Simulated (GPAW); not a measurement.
# How NiS absorbs and reflects light

Aim: the dielectric function of NiS, and the optical constants that follow from it.

Main program and level: GPAW 26.7.0; DFT, PBE, plane-wave PAW (GPAW data sets), scalar-relativistic, RPA, optical limit.

This is a report of a sequence of runs, with most program output left out.

## Step 1: The structure

The structure is hexagonal, space group P6_3mc (No. 186). The conventional cell has a = 3.446 Å, b = 3.446 Å, c = 5.405 Å, α = 90.00°, β = 90.00°, γ = 120.00°. Nearest to Ni lie 6 S at 2.33 to 2.48 Å. Nearest to S lie 6 Ni at 2.33 to 2.48 Å. Farther neighbours and most contacts between anions are not listed.

## Step 2: Ground state

First the ground state: is it a metal or has it a gap?

This step: DFT, PBE, plane-wave PAW (GPAW data sets), scalar-relativistic, ground state (GPAW 26.7.0).

File gs.py:

```python
from ase import Atoms
from ase.dft.bandgap import bandgap
from gpaw import GPAW, PW, FermiDirac

atoms = Atoms(['Ni', 'Ni', 'S', 'S'],
              cell=[[3.44560000, 0.00000000, 0.00000000],
                    [-1.72280000, 2.98397713, 0.00000000],
                    [0.00000000, 0.00000000, 5.40500000]],
              scaled_positions=[[0.00000000, 0.00000000, 0.50000000],
                                [0.00000000, 0.00000000, 0.00000000],
                                [0.66666667, 0.33333333, 0.77500000],
                                [0.33333333, 0.66666667, 0.27500000]],
              pbc=[True, True, True])
atoms.set_initial_magnetic_moments([1.0, 1.0, 0.0, 0.0])
atoms.calc = GPAW(mode=PW(400), xc='PBE', kpts={'size': (8, 8, 4), 'gamma': True},
                  occupations=FermiDirac(0.05), maxiter=150, txt='gs.txt')
print('energy (eV)', atoms.get_potential_energy())
print('Fermi level (eV)', atoms.calc.get_fermi_level())
print('valence electrons', atoms.calc.get_number_of_electrons())
print('gap (eV)', bandgap(atoms.calc, output=None)[0])
print('direct gap (eV)', bandgap(atoms.calc, direct=True, output=None)[0])
print('moments', atoms.get_magnetic_moments().round(3).tolist())
atoms.calc.write('gs.gpw')
```

Command:

```bash
> OMP_NUM_THREADS=1 python gs.py
```

It took 56 s on 1 thread of Arm Neoverse V2, shared host; peak memory 0.18 GiB.

Read-outs, printed or worked out from the files:

```
energy       : -23.55 eV
Fermi energy : 8.334 eV
electrons    : 44
site moments : -0.004, 0.004, 0, 0 μB
```

There are states at the Fermi level within the smearing, so the occupations stay smeared and the carriers get a Drude term.

## Step 3: Bands for the response

At the fixed density, many empty bands are solved on the mesh of the response, since the spectrum sums over them.

This step: DFT, PBE, plane-wave PAW (GPAW data sets), scalar-relativistic, bands at fixed density (GPAW 26.7.0).

File nscf.py:

```python
from ase.dft.bandgap import bandgap
from gpaw import GPAW, FermiDirac

calc = GPAW('gs.gpw').fixed_density(kpts={'size': (12, 12, 6), 'gamma': True}, nbands=56, convergence={'bands': 50},
                                    occupations=FermiDirac(0.05), txt='nscf.txt')
print('gap (eV)', bandgap(calc, output=None)[0])
print('direct gap (eV)', bandgap(calc, direct=True, output=None)[0])
print('top band over the Fermi level (eV)', min(calc.get_eigenvalues(kpt=k)[49] for k in range(len(calc.get_ibz_k_points()))) - calc.get_fermi_level())
calc.write('full.gpw', mode='all')
```

Command:

```bash
> OMP_NUM_THREADS=1 python nscf.py
```

Wall time 3.4 min (1 thread); peak memory 0.37 GiB.

## Step 4: Dielectric function, RPA

Local fields let the induced charge screen the field inside the cell, which as a rule lowers ε, most along directions where the density is uneven.

This step: DFT, PBE, plane-wave PAW (GPAW data sets), scalar-relativistic, RPA, optical limit (GPAW 26.7.0).

File df.py:

```python
from gpaw.response.df import DielectricFunction

df = DielectricFunction('full.gpw', frequencies={'type': 'nonlinear', 'domega0': 0.03, 'omega2': 8},
                        ecut=50,
                        eta=0.1,
                        nbands=50,
                        rate=0.2,
                        txt='df.txt')
for direction in ['x', 'z']:
    df.get_dielectric_function(xc='RPA', direction=direction, filename=f'df_{direction}.csv')
```

Command:

```bash
> OMP_NUM_THREADS=1 python df.py
```

The job ended after 33 s (1 thread; peak memory 0.27 GiB).

Some rows of df_x.csv (energy; Re and Im without local fields; Re and Im with them):

```text
0.000000, 1008.148130, 0.000000, 1007.494773, 0.000000
0.460735, -84.318308, 208.150466, -85.318085, 208.044216
0.943989, -38.768456, 45.068281, -38.988873, 44.829678
1.451455, -21.329310, 21.216457, -21.430548, 21.070258
1.984998, -9.343294, 11.956161, -9.414095, 11.920607
2.546682, -7.795834, 9.903271, -8.010083, 10.358015
3.138794, -3.223900, 3.517806, -3.774289, 3.656461
3.763875, 1.943619, 2.625251, 1.280677, 2.550641
4.424758, 4.503262, 7.309744, 4.003379, 6.950821
5.124608, 2.816324, 7.022153, 2.320106, 6.628486
5.866977, -0.520245, 6.961737, -0.898596, 6.505261
6.655862, 0.530025, 3.841698, 0.144399, 3.518044
7.495775, 2.195606, 4.841221, 1.702657, 4.300143
8.391833, 1.226874, 6.471951, 0.924996, 5.706033
9.349861, -0.933287, 6.082046, -0.983256, 5.379339
10.376517, -1.151385, 3.375438, -1.337561, 2.743554
11.479449, -2.333502, 4.205624, -1.327141, 3.463891
12.667487, -1.929115, 2.320206, -1.280814, 2.180678
13.950874, -1.424289, 1.519668, -1.004275, 1.409020
```

The Im ε has structure finer than the step of the table below, so its rows give means over 0.25 eV, whole bins alone (the curve runs from 0.619 to 15.0 eV). Peaks (eV: height): E ∥ x 4.516: 7.65, 5.565: 8.11, 8.578: 6.15; E ∥ z 2.547: 10.3, 4.561: 8.75, 4.934: 7.58, 8.208: 6.50.

Sum at mesh points, not converged in k. Table of Im ε by photon energy; means over each step:

| photon energy (eV) | E ∥ x | E ∥ z |
| --- | --- | --- |
| 0.75 | 74.6 | 78.7 |
| 1.00 | 42.1 | 39.4 |
| 1.25 | 28.6 | 23.7 |
| 1.50 | 19.6 | 13.2 |
| 1.75 | 14.2 | 9.62 |
| 2.00 | 12.0 | 8.61 |
| 2.25 | 10.7 | 9.07 |
| 2.50 | 10.5 | 10.0 |
| 2.75 | 6.65 | 9.53 |
| 3.00 | 4.45 | 7.22 |
| 3.25 | 3.28 | 4.63 |
| 3.50 | 2.43 | 2.86 |
| 3.75 | 2.56 | 2.71 |
| 4.00 | 2.97 | 2.97 |
| 4.25 | 4.97 | 5.21 |
| 4.50 | 7.24 | 8.11 |
| 4.75 | 6.20 | 6.86 |
| 5.00 | 6.41 | 6.80 |
| 5.25 | 7.16 | 5.20 |
| 5.50 | 7.73 | 3.94 |
| 5.75 | 7.08 | 4.10 |
| 6.00 | 5.89 | 3.97 |
| 6.25 | 4.86 | 3.00 |
| 6.50 | 3.86 | 3.01 |
| 6.75 | 3.59 | 2.99 |
| 7.00 | 3.42 | 3.34 |
| 7.25 | 4.07 | 4.16 |
| 7.50 | 4.35 | 4.38 |
| 7.75 | 5.38 | 5.14 |
| 8.00 | 5.18 | 5.83 |
| 8.25 | 5.34 | 6.19 |
| 8.50 | 5.94 | 5.29 |
| 8.75 | 5.26 | 4.70 |
| 9.00 | 5.60 | 4.77 |
| 9.25 | 5.53 | 4.45 |
| 9.50 | 5.29 | 3.99 |
| 9.75 | 4.66 | 3.58 |
| 10.00 | 3.89 | 3.26 |
| 10.25 | 2.94 | 3.28 |
| 10.50 | 2.83 | 3.24 |
| 10.75 | 2.83 | 3.05 |
| 11.00 | 3.07 | 2.94 |
| 11.25 | 3.44 | 3.13 |
| 11.50 | 3.43 | 2.92 |
| 11.75 | 2.88 | 2.38 |
| 12.00 | 2.67 | 2.54 |
| 12.25 | 2.37 | 2.42 |
| 12.50 | 2.18 | 2.39 |
| 12.75 | 2.13 | 1.98 |
| 13.00 | 2.02 | 2.04 |
| 13.25 | 1.80 | 1.96 |
| 13.50 | 1.63 | 1.70 |
| 13.75 | 1.54 | 1.57 |
| 14.00 | 1.41 | 1.52 |
| 14.25 | 1.41 | 1.59 |
| 14.50 | 1.43 | 1.35 |
| 14.75 | 1.35 | 1.26 |

Values under 1 per cm are given as 1; sum at mesh points, not converged in k. The absorption coefficient by photon energy:

| photon energy (eV) | E ∥ x (1/cm) | E ∥ z (1/cm) |
| --- | --- | --- |
| 1.010 | 6.8e5 | 7.7e5 |
| 1.486 | 7.4e5 | 7.9e5 |
| 1.985 | 7.1e5 | 6.7e5 |
| 2.508 | 8.2e5 | 7.2e5 |
| 3.018 | 7.3e5 | 8.6e5 |
| 3.510 | 4.6e5 | 6.5e5 |
| 3.980 | 3.2e5 | 3.7e5 |
| 4.516 | 7.4e5 | 8.7e5 |
| 4.981 | 7.6e5 | 1.1e6 |
| 5.515 | 1.0e6 | 8.5e5 |
| 6.021 | 1.1e6 | 9.1e5 |
| 6.494 | 9.8e5 | 7.2e5 |
| 6.985 | 7.7e5 | 6.7e5 |
| 7.496 | 9.2e5 | 8.8e5 |
| 8.026 | 1.2e6 | 1.2e6 |
| 8.516 | 1.4e6 | 1.4e6 |
| 9.023 | 1.6e6 | 1.5e6 |
| 9.483 | 1.8e6 | 1.6e6 |
| 10.026 | 1.9e6 | 1.5e6 |
| 10.519 | 1.5e6 | 1.6e6 |
| 11.029 | 1.5e6 | 1.5e6 |
| 11.479 | 1.8e6 | 1.8e6 |
| 12.023 | 1.8e6 | 1.6e6 |
| 12.504 | 1.7e6 | 1.8e6 |
| 13.000 | 1.8e6 | 1.7e6 |
| 13.512 | 1.7e6 | 1.7e6 |
| 14.040 | 1.6e6 | 1.5e6 |
| 14.493 | 1.6e6 | 1.6e6 |

The loss function −Im 1/ε at q → 0 has structure finer than the step of the table below, so its rows give means over 0.5 eV, whole bins alone (the curve runs from 0.619 to 15.0 eV). Peaks (eV: height): E ∥ x 3.59: 0.435, 6.93: 0.292, 10.88: 0.338; E ∥ z 3.85: 0.373, 6.33: 0.368.

Sum at mesh points, not converged in k. The loss function −Im 1/ε at q → 0 by energy loss; means over each step:

| energy loss (eV) | E ∥ x | E ∥ z |
| --- | --- | --- |
| 1.0 | 0.0137 | 0.00890 |
| 1.5 | 0.0264 | 0.0179 |
| 2.0 | 0.0508 | 0.0531 |
| 2.5 | 0.0647 | 0.0794 |
| 3.0 | 0.107 | 0.0804 |
| 3.5 | 0.321 | 0.199 |
| 4.0 | 0.192 | 0.264 |
| 4.5 | 0.122 | 0.124 |
| 5.0 | 0.139 | 0.151 |
| 5.5 | 0.129 | 0.227 |
| 6.0 | 0.166 | 0.262 |
| 6.5 | 0.250 | 0.320 |
| 7.0 | 0.255 | 0.230 |
| 7.5 | 0.193 | 0.186 |
| 8.0 | 0.181 | 0.160 |
| 8.5 | 0.172 | 0.185 |
| 9.0 | 0.182 | 0.210 |
| 9.5 | 0.179 | 0.234 |
| 10.0 | 0.203 | 0.279 |
| 10.5 | 0.299 | 0.291 |
| 11.0 | 0.312 | 0.313 |
| 11.5 | 0.258 | 0.301 |
| 12.0 | 0.288 | 0.355 |
| 12.5 | 0.333 | 0.353 |
| 13.0 | 0.354 | 0.408 |
| 13.5 | 0.404 | 0.430 |
| 14.0 | 0.482 | 0.510 |
| 14.5 | 0.526 | 0.535 |

The Im ε, E ∥ x has structure finer than the step of the table below, so its rows give means over 0.25 eV, whole bins alone (the curve runs from 0.619 to 15.0 eV). Peaks (eV: height): without local fields 4.516: 7.98, 5.565: 8.45, 8.578: 6.99, 11.177: 4.74; with local fields 4.516: 7.65, 5.565: 8.11, 8.578: 6.15.

Sum at mesh points, not converged in k. The Im ε, E ∥ x by photon energy; means over each step:

| photon energy (eV) | without local fields | with local fields |
| --- | --- | --- |
| 0.75 | 75.0 | 74.6 |
| 1.00 | 42.4 | 42.1 |
| 1.25 | 28.8 | 28.6 |
| 1.50 | 19.7 | 19.6 |
| 1.75 | 14.3 | 14.2 |
| 2.00 | 12.0 | 12.0 |
| 2.25 | 10.6 | 10.7 |
| 2.50 | 10.2 | 10.5 |
| 2.75 | 6.33 | 6.65 |
| 3.00 | 4.27 | 4.45 |
| 3.25 | 3.17 | 3.28 |
| 3.50 | 2.38 | 2.43 |
| 3.75 | 2.62 | 2.56 |
| 4.00 | 3.10 | 2.97 |
| 4.25 | 5.29 | 4.97 |
| 4.50 | 7.56 | 7.24 |
| 4.75 | 6.43 | 6.20 |
| 5.00 | 6.75 | 6.41 |
| 5.25 | 7.56 | 7.16 |
| 5.50 | 8.11 | 7.73 |
| 5.75 | 7.47 | 7.08 |
| 6.00 | 6.31 | 5.89 |
| 6.25 | 5.18 | 4.86 |
| 6.50 | 4.18 | 3.86 |
| 6.75 | 3.92 | 3.59 |
| 7.00 | 3.74 | 3.42 |
| 7.25 | 4.51 | 4.07 |
| 7.50 | 4.89 | 4.35 |
| 7.75 | 6.05 | 5.38 |
| 8.00 | 5.84 | 5.18 |
| 8.25 | 6.06 | 5.34 |
| 8.50 | 6.75 | 5.94 |
| 8.75 | 5.94 | 5.26 |
| 9.00 | 6.38 | 5.60 |
| 9.25 | 6.24 | 5.53 |
| 9.50 | 6.03 | 5.29 |
| 9.75 | 5.31 | 4.66 |
| 10.00 | 4.45 | 3.89 |
| 10.25 | 3.51 | 2.94 |
| 10.50 | 3.58 | 2.83 |
| 10.75 | 3.98 | 2.83 |
| 11.00 | 4.57 | 3.07 |
| 11.25 | 4.68 | 3.44 |
| 11.50 | 4.18 | 3.43 |
| 11.75 | 3.31 | 2.88 |
| 12.00 | 2.98 | 2.67 |
| 12.25 | 2.52 | 2.37 |
| 12.50 | 2.37 | 2.18 |
| 12.75 | 2.27 | 2.13 |
| 13.00 | 2.09 | 2.02 |
| 13.25 | 1.89 | 1.80 |
| 13.50 | 1.75 | 1.63 |
| 13.75 | 1.65 | 1.54 |
| 14.00 | 1.55 | 1.41 |
| 14.25 | 1.61 | 1.41 |
| 14.50 | 1.55 | 1.43 |
| 14.75 | 1.30 | 1.35 |

Sum at mesh points, not converged in k. Reflectivity at normal incidence against photon energy; read off at these points:

| photon energy (eV) | E ∥ x (%) | E ∥ z (%) |
| --- | --- | --- |
| 1.00 | 79.8 | 85.5 |
| 1.50 | 76.0 | 84.3 |
| 2.00 | 64.9 | 67.9 |
| 2.50 | 61.2 | 54.7 |
| 2.70 | 66.1 | 56.7 |
| 3.00 | 60.9 | 61.5 |
| 3.50 | 33.2 | 54.3 |
| 4.00 | 14.9 | 15.3 |
| 4.50 | 31.8 | 35.7 |
| 5.00 | 29.5 | 41.8 |
| 5.50 | 34.8 | 33.0 |
| 5.66 | 38.6 | 28.9 |
| 6.00 | 37.0 | 30.1 |
| 6.50 | 30.4 | 19.6 |
| 7.00 | 19.3 | 17.4 |
| 7.50 | 22.5 | 21.7 |
| 8.00 | 28.4 | 28.7 |
| 8.50 | 31.7 | 32.7 |
| 9.00 | 32.9 | 32.5 |
| 9.50 | 38.5 | 36.9 |
| 10.00 | 45.0 | 33.3 |
| 10.50 | 34.5 | 32.4 |
| 11.00 | 28.8 | 29.9 |
| 11.50 | 36.9 | 37.3 |
| 12.00 | 38.2 | 30.9 |
| 12.18 | 40.9 | 34.6 |
| 12.50 | 38.2 | 35.2 |
| 12.67 | 38.2 | 38.3 |
| 13.00 | 39.9 | 32.6 |
| 13.50 | 40.2 | 38.3 |
| 14.00 | 37.9 | 32.6 |
| 14.50 | 34.4 | 36.3 |

At chosen wavelengths:

| wavelength (nm) | n x | k x | R (%) x | 1/α x | n z | k z | R (%) z | 1/α z |
| --- | --- | --- | --- | --- | --- | --- | --- | --- |
| 1550 | 3.90 | 8.247 | 83.1 | 15 nm | 3.49 | 9.578 | 87.5 | 13 nm |
| 1064 | 2.64 | 6.006 | 78.6 | 14 nm | 2.10 | 6.854 | 85.1 | 12 nm |
| 800 | 1.88 | 4.693 | 75.2 | 14 nm | 1.17 | 4.924 | 83.8 | 13 nm |
| 633 | 1.68 | 3.563 | 66.1 | 14 nm | 1.24 | 3.408 | 70.2 | 15 nm |
| 450 | 1.10 | 2.927 | 66.1 | 12 nm | 1.65 | 2.923 | 57.6 | 12 nm |
| 405 | 0.89 | 2.295 | 59.8 | 14 nm | 1.17 | 2.766 | 62.2 | 12 nm |
| 308 | 1.88 | 0.760 | 15.3 | 32 nm | 1.65 | 0.888 | 15.5 | 28 nm |

A polished face would reflect 61 % of daylight and look light grey (CIE x = 0.322, y = 0.325 under D65).

## Step 5: What came out

**Reading.** At this level (PBE, RPA) NiS is a metal. The mesh is too coarse to trust the carriers' weight, the reflectivity or the colour to better than tens of per cent. A polished face would reflect 61 % of daylight and look light grey (CIE x = 0.322, y = 0.325 under D65). The carriers' damping of 0.2 eV is typed, not computed; it shapes the response at the lowest energies. The magnetic state comes from one start and need not be the lowest. In this version of GPAW the matrix elements of the optical limit are incomplete, which can lower ε − 1 by up to a tenth where first-row anions or d states rule, and shift it by more in d metals. GPAW's carrier term has the form −ωp²/(ω + i·rate)², which damps like twice the rate and fails at low energy, so the curves leave the lowest energies out. The sum runs over mesh points 0.19 Å⁻¹ apart with no interpolation, so peaks are partly noise of the mesh, and the Drude plasma energy, a sum over the Fermi surface, isn't converged.

[Machine, clock and banner lines and Python warnings are left out of the logs.]

[Logs are printed without paths, hosts, clocks, repeated set-up lines and the standing remarks that a program may print on its own settings, such as how far it seeks lower states.]

[Hosts, paths, dates, database ids (printed as entryN), source tags and the programs' standing remarks are cut or masked in the printed files.]
